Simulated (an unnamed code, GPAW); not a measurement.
# Polarisability and absorbance of two-dimensional Ga2SO (model structure)

Wanted: the polarisability per area and the absorbance of a Ga2SO (model structure) sheet. The cell was made here by substitution or stacking, whether or not such a phase is known. The cell is first relaxed with the unnamed code.

Main program and level: GPAW 26.7.0; DFT, RPBE, plane-wave PAW (GPAW data sets), scalar-relativistic, RPA, optical limit.

This is a report of a sequence of runs, with most program output left out.

## Step 1: The starting structure

The cell holds 4 atoms: 2 Ga, 1 S and 1 O. Its edges and angles: a = 3.325 Å, b = 3.325 Å, c = 32.229 Å, α = 90.0°, β = 90.0°, γ = 60.0°. The S of the upper face replaced by O in a single layer of GaS. Vacuum lies along c. The height across the vacuum is the one that the program set for its solve, not the one typed.

## Step 2: Relaxation

Spectra hang on bond lengths, so the cell is first brought to its minimum.

This step: DFT, RPBE, plane-wave PAW, default files, scalar-relativistic, relaxation (unnamed code).

The input, input.yaml:

```yaml
crystal:
  lattice:
    - [3.325040606, -2.9e-09, 0.0]
    - [1.6625203055, 2.879569632, 0.0]
    - [0.0, 0.0, 20.56739631]
  atoms:
    - { symbol: Ga, position: [0.6666666667, 0.6666666667, 0.55464821] }
    - { symbol: Ga, position: [0.6666666667, 0.6666666667, 0.44535179] }
    - { symbol: S, position: [0.3333333333, 0.3333333333, 0.39754954] }
    - { symbol: O, position: [0.0, 0.0, 0.60245046] }
  periodic: [true, true, false]
kpoints:
  mp_grid: { grid: [8, 8, 1] }
scf:
  occupations: { method: fermi_dirac, width: 0.05 }
hamiltonian:
  xc: rpbe
output:
  forces: true
  stress: true
relax:
  f_tol: 0.02
  max_steps: 50
  cell: {}
```

Started as:

```console
$ dft run input.yaml --threads 1 --pin off --max-ram 4096MiB --backend cpu --events-out ev --progress --plain --runs-dir out
```

The job ended after 48 s (1 thread of Arm Neoverse V2, shared host; peak memory 0.46 GiB).

With the open boundary the program solves in a cell lengthened to 32.2 Å along the normal; volumes below are of that cell.

Relaxation path:

```csv
step,energy less that of the first step (eV),largest force component (eV/Å),volume (Å³)
1,0.0000,5.2702,308.58
2,-1.1539,1.2504,319.13
3,-1.2418,0.3040,320.54
4,-1.2496,0.0481,323.50
5,-1.2498,0.0017,324.60
6,-1.2498,0.0023,324.88
7*,-1.2555,0.0024,324.88
8,-1.2554,0.0006,325.42
9*,-1.2555,0.0006,325.42
```

Relaxation steps marked * repeat the geometry before them on a plane-wave basis chosen anew for their cell, so energy and pressure can jump there.

The run keeps the 6 symmetry operations that it works with, so distortions that break them were not tested.

```csv
cell as run,before,after,change
a (Å),3.325,3.415,+2.7 %
b (Å),3.325,3.415,+2.7 %
```

The atoms that moved most (Å, along periodic axes as changes of fractional coordinates times the final cell, across vacuum about the mean position):

```csv
atom,dx,dy,dz,length
Ga1,0.000,0.000,0.288,0.288
S3,0.000,0.000,-0.187,0.187
O4,0.000,0.000,-0.129,0.129
Ga2,0.000,0.000,0.028,0.028
```

Final coordinates:

```xyz
4
Lattice="3.4146 0.0000 0.0000 1.7073 2.9571 0.0000 0.0000 0.0000 32.2286" Properties=species:S:1:pos:R:3
Ga    3.4146    1.9714   11.6952
Ga    3.4146    1.9714    9.1874
S     1.7073    0.9857    7.9900
O     0.0000    0.0000   12.2622
```

The relaxation ends with a largest force component of 5.9e-4 eV/Å.

## Step 3: Ground state

First the ground state: is it a metal or has it a gap?

This step: DFT, RPBE, plane-wave PAW (GPAW data sets), scalar-relativistic, ground state (GPAW 26.7.0).

The cell differs from the one that the last finished run ended in (c 32.229 → 20.567 Å).

The input, gs.py:

```python
from ase import Atoms
from ase.dft.bandgap import bandgap
from gpaw import GPAW, PW, FermiDirac

atoms = Atoms(['Ga', 'Ga', 'S', 'O'],
              cell=[[3.414563072122, -0.000000002972, 0.000000000000],
                    [1.707281538635, 2.957098361795, 0.000000000000],
                    [0.000000000000, 0.000000000000, 20.567396310000]],
              scaled_positions=[[0.666666666667, 0.666666666667, 0.576290525600],
                                [0.666666666667, 0.666666666667, 0.454360943700],
                                [0.333333333333, 0.333333333333, 0.396142378800],
                                [1.000000000000, 1.000000000000, 0.603857621200]],
              pbc=[True, True, False])
atoms.calc = GPAW(mode=PW(450), xc='RPBE', kpts={'size': (8, 8, 1), 'gamma': True},
                  occupations=FermiDirac(0.05), maxiter=150, txt='gs.txt')
print('energy (eV)', atoms.get_potential_energy())
print('Fermi level (eV)', atoms.calc.get_fermi_level())
print('valence electrons', atoms.calc.get_number_of_electrons())
print('gap (eV)', bandgap(atoms.calc, output=None)[0])
print('direct gap (eV)', bandgap(atoms.calc, direct=True, output=None)[0])
atoms.calc.write('gs.gpw')
```

Started as:

```console
$ OMP_NUM_THREADS=1 python gs.py
```

This step gave:

| Quantity | Value |
| --- | --- |
| energy | -16.62 eV |
| Fermi energy | -1.910 eV |
| gap on the k-mesh | 1.518 eV |
| direct gap on the mesh | 1.518 eV |
| electrons | 18 |

There is a gap, 1.52 eV on this mesh (points off the mesh can give less), so no carriers' term is needed.

## Step 4: Bands for the response

The response needs many more empty bands than the density does.

This step: DFT, RPBE, plane-wave PAW (GPAW data sets), scalar-relativistic, bands at fixed density (GPAW 26.7.0).

The input, nscf.py:

```python
from ase.dft.bandgap import bandgap
from gpaw import GPAW, FermiDirac

calc = GPAW('gs.gpw').fixed_density(kpts={'size': (24, 24, 1), 'gamma': True}, nbands=55, convergence={'bands': 49},
                                    occupations=FermiDirac(0.001), txt='nscf.txt')
print('gap (eV)', bandgap(calc, output=None)[0])
print('direct gap (eV)', bandgap(calc, direct=True, output=None)[0])
print('top band over the Fermi level (eV)', min(calc.get_eigenvalues(kpt=k)[48] for k in range(len(calc.get_ibz_k_points()))) - calc.get_fermi_level())
calc.write('full.gpw', mode='all')
```

Started as:

```console
$ OMP_NUM_THREADS=1 python nscf.py
```

## Step 5: Dielectric function, RPA

Transitions between filled and empty bands, summed over the zone, give the optical response, so mesh, band count and broadening shape it.

The induced potential is part of this response.

This step: DFT, RPBE, plane-wave PAW (GPAW data sets), scalar-relativistic, RPA, optical limit (GPAW 26.7.0).

The input, df.py:

```python
from gpaw.response.df import DielectricFunction

df = DielectricFunction('full.gpw', frequencies={'type': 'nonlinear', 'domega0': 0.03, 'omega2': 8},
                        ecut=50,
                        eta=0.05,
                        nbands=49,
                        truncation='2D',
                        txt='df.txt')
for direction in ['x', 'z']:
    df.get_polarizability(xc='RPA', direction=direction, filename=f'df_{direction}.csv')
```

Started as:

```console
$ OMP_NUM_THREADS=1 python df.py
```

Numbers from this step:

| Item | Value |
| --- | --- |
| static polarisability along x | 2.957 Å |

Some rows of df_x.csv (energy; Re and Im without local fields; Re and Im with them):

```text
0.000000, 3.325914, -0.000000, 2.956618, -0.000000
0.555532, 3.381097, 0.010369, 3.006567, 0.009415
1.143969, 3.605371, 0.032454, 3.213195, 0.030425
1.768324, 3.855330, 0.485042, 3.422785, 0.506993
2.431988, 4.279590, 1.319345, 3.712663, 1.270941
3.138794, 4.860826, 2.067510, 4.024039, 1.635147
3.893091, 4.702500, 2.520855, 4.193242, 2.117837
4.699832, 3.797424, 2.509023, 3.136928, 2.292216
5.564682, 2.122088, 6.721921, 2.128045, 5.819854
6.494155, -1.071685, 4.619800, -0.776617, 3.937898
7.495775, -2.261578, 4.093029, -1.268750, 3.830361
8.578281, -1.730605, 1.811539, -1.507376, 1.758740
9.751884, -1.572790, 1.659839, -1.096632, 1.434701
11.028587, -1.208963, 1.026742, -0.914930, 1.025352
12.422601, -1.083874, 0.732860, -0.865618, 0.760468
13.950874, -0.909727, 0.463213, -0.801549, 0.525789
15.633783, -0.769288, 0.285599, -0.676597, 0.348777
17.496047, -0.607011, 0.191083, -0.557922, 0.252512
```

The absorbance of the free sheet, E ∥ x has structure finer than the step of the table below, so its rows give means over 1 eV, whole bins alone (the curve runs from 0 to 19.2 eV). Peaks (eV: height): 4.3: 11.4, 5.5: 17.4, 6.1: 22.7.

Sum at mesh points, not converged in k; values under the direct gap are tails of Lorentzian lines. Absorbance of the free sheet, E ∥ x against photon energy; means over each step:

```csv
photon energy (eV),"absorbance of the free sheet, E ∥ x (%)"
1,0.0316
2,0.794
3,2.78
4,6.65
5,9.05
6,17.3
7,14.6
8,11.4
9,8.46
10,7.62
11,6.60
12,6.54
13,6.12
14,4.43
15,3.95
16,3.38
17,2.95
18,2.66
```

The Im polarisability per area has structure finer than the step of the table below, so its rows give means over 0.5 eV, whole bins alone (the curve runs from 0 to 19.2 eV). Peaks (eV: height): E ∥ x 4.33: 4.70, 5.51: 6.10, 6.07: 7.78; E ∥ z 16.54: 1.14, 18.39: 1.24.

Sum at mesh points, not converged in k; values under the direct gap are tails of Lorentzian lines. Table of Im polarisability per area by photon energy; means over each step:

```csv
photon energy (eV),E ∥ x (Å),E ∥ z (Å)
0.5,0.00851,2.2e-4
1.0,0.0238,5.0e-4
1.5,0.256,9.6e-4
2.0,0.393,0.00305
2.5,1.16,0.0325
3.0,1.40,0.0415
3.5,1.92,0.0680
4.0,2.66,0.0422
4.5,3.00,0.0356
5.0,2.95,0.0552
5.5,4.85,0.0774
6.0,6.22,0.0995
6.5,4.62,0.121
7.0,3.73,0.0852
7.5,3.58,0.0804
8.0,2.37,0.117
8.5,1.87,0.117
9.0,1.67,0.0868
9.5,1.42,0.0825
10.0,1.23,0.102
10.5,1.19,0.145
11.0,1.04,0.243
11.5,0.946,0.336
12.0,0.964,0.336
12.5,0.772,0.326
13.0,0.839,0.353
13.5,0.658,0.382
14.0,0.534,0.456
14.5,0.413,0.571
15.0,0.465,0.706
15.5,0.379,0.775
16.0,0.354,0.841
16.5,0.297,1.03
17.0,0.281,0.946
17.5,0.266,0.827
18.0,0.230,0.955
18.5,0.233,1.17
```

## Step 6: Results

```json
{
 "static polarisability along x": "2.96 Å"
}
```

**Reading.** At this level (RPBE, RPA) the Ga2SO sheet has a static in-plane polarisability of 2.96 Å and absorbs 0.9 % of green light at normal incidence. On the mesh the gap is 1.52 eV and the least direct gap 1.52 eV. Excitons and phonon-assisted transitions are missing; RPBE gaps are as a rule too small, which pulls the onset down and the polarisability up. The curves end at 19 eV, about where the summed bands run out. GPAW gives the polarisability directly, with the Coulomb interaction cut off across the sheet. In this version of GPAW the matrix elements of the optical limit are incomplete, which can lower ε − 1 by up to a tenth where first-row anions or d states rule, and shift it by more in d metals. The sum runs over mesh points 0.09 Å⁻¹ apart with no interpolation, so peaks are partly noise of the mesh and static values carry its error.

[Machine, clock and banner lines and Python warnings are left out of the logs.]

[Logs are printed without paths, hosts, clocks, repeated set-up lines and the standing remarks that a program may print on its own settings, such as how far it seeks lower states.]

[Hosts, paths, dates, database ids (printed as entryN), source tags and the programs' standing remarks are cut or masked in the printed files.]
